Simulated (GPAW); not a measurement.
Planning a run of GPAW 26.7.0 on RbH (Fm-3m). The input:

```python
import json
import numpy as np
from gpaw.mpi import world
from gpaw import GPAW

calc = GPAW('gs.gpw').fixed_density(kpts={'size': (8, 8, 8), 'gamma': True},
    nbands=85,
    convergence={'bands': 73},
    txt='nscf.txt')
calc.write('full.gpw', mode='all')
res = {}
kpts = calc.get_ibz_k_points()
res['kpts'] = kpts
res['eigenvalues'] = [calc.get_eigenvalues(kpt=k) for k in range(len(kpts))]
res['n_electrons'] = calc.get_number_of_electrons()

if world.rank == 0:
    with open('result.json', 'w') as f:
        json.dump(res, f, default=lambda x: x.tolist())
```

The database entry behind the starting cell differs from later determinations by our own check (0.1 to 0.3 % short, probably kX units), so it need not match the best structure at ambient conditions.

```sh
mpirun -n 4 gpaw python run.py
```

The stored states that it reads are on a 8×8×8 mesh. Symmetry: Fm-3m, No. 225, cubic system. Conventional cell: a = 6.037 Å, b = 6.037 Å, c = 6.037 Å, α = 90.00°, β = 90.00°, γ = 90.00°. Nearest to Rb lie 6 H at 3.02 Å. H has 6 Rb at 3.02 Å nearest. Farther neighbours are not listed.

**Question.** Estimate wall time and host memory on 4 MPI ranks of Arm Neoverse V2, shared host.

It took 25 s; on shared hardware allow 13 s to 50 s. Peak host memory was 0.75 GiB.

[Paths, hosts, dates, memory and timing lines, banners, echoed tables and standing remarks are left out of the program output.]

[Logs are printed without paths, hosts, clocks, repeated set-up lines and the standing remarks that a program may print on its own settings, such as how far it seeks lower states.]

[Runs of the session that timed out or met a known fault of the program may be left out.]

[Hosts, paths, dates, database ids (printed as entryN), source tags and the programs' standing remarks are cut or masked in the printed files.]
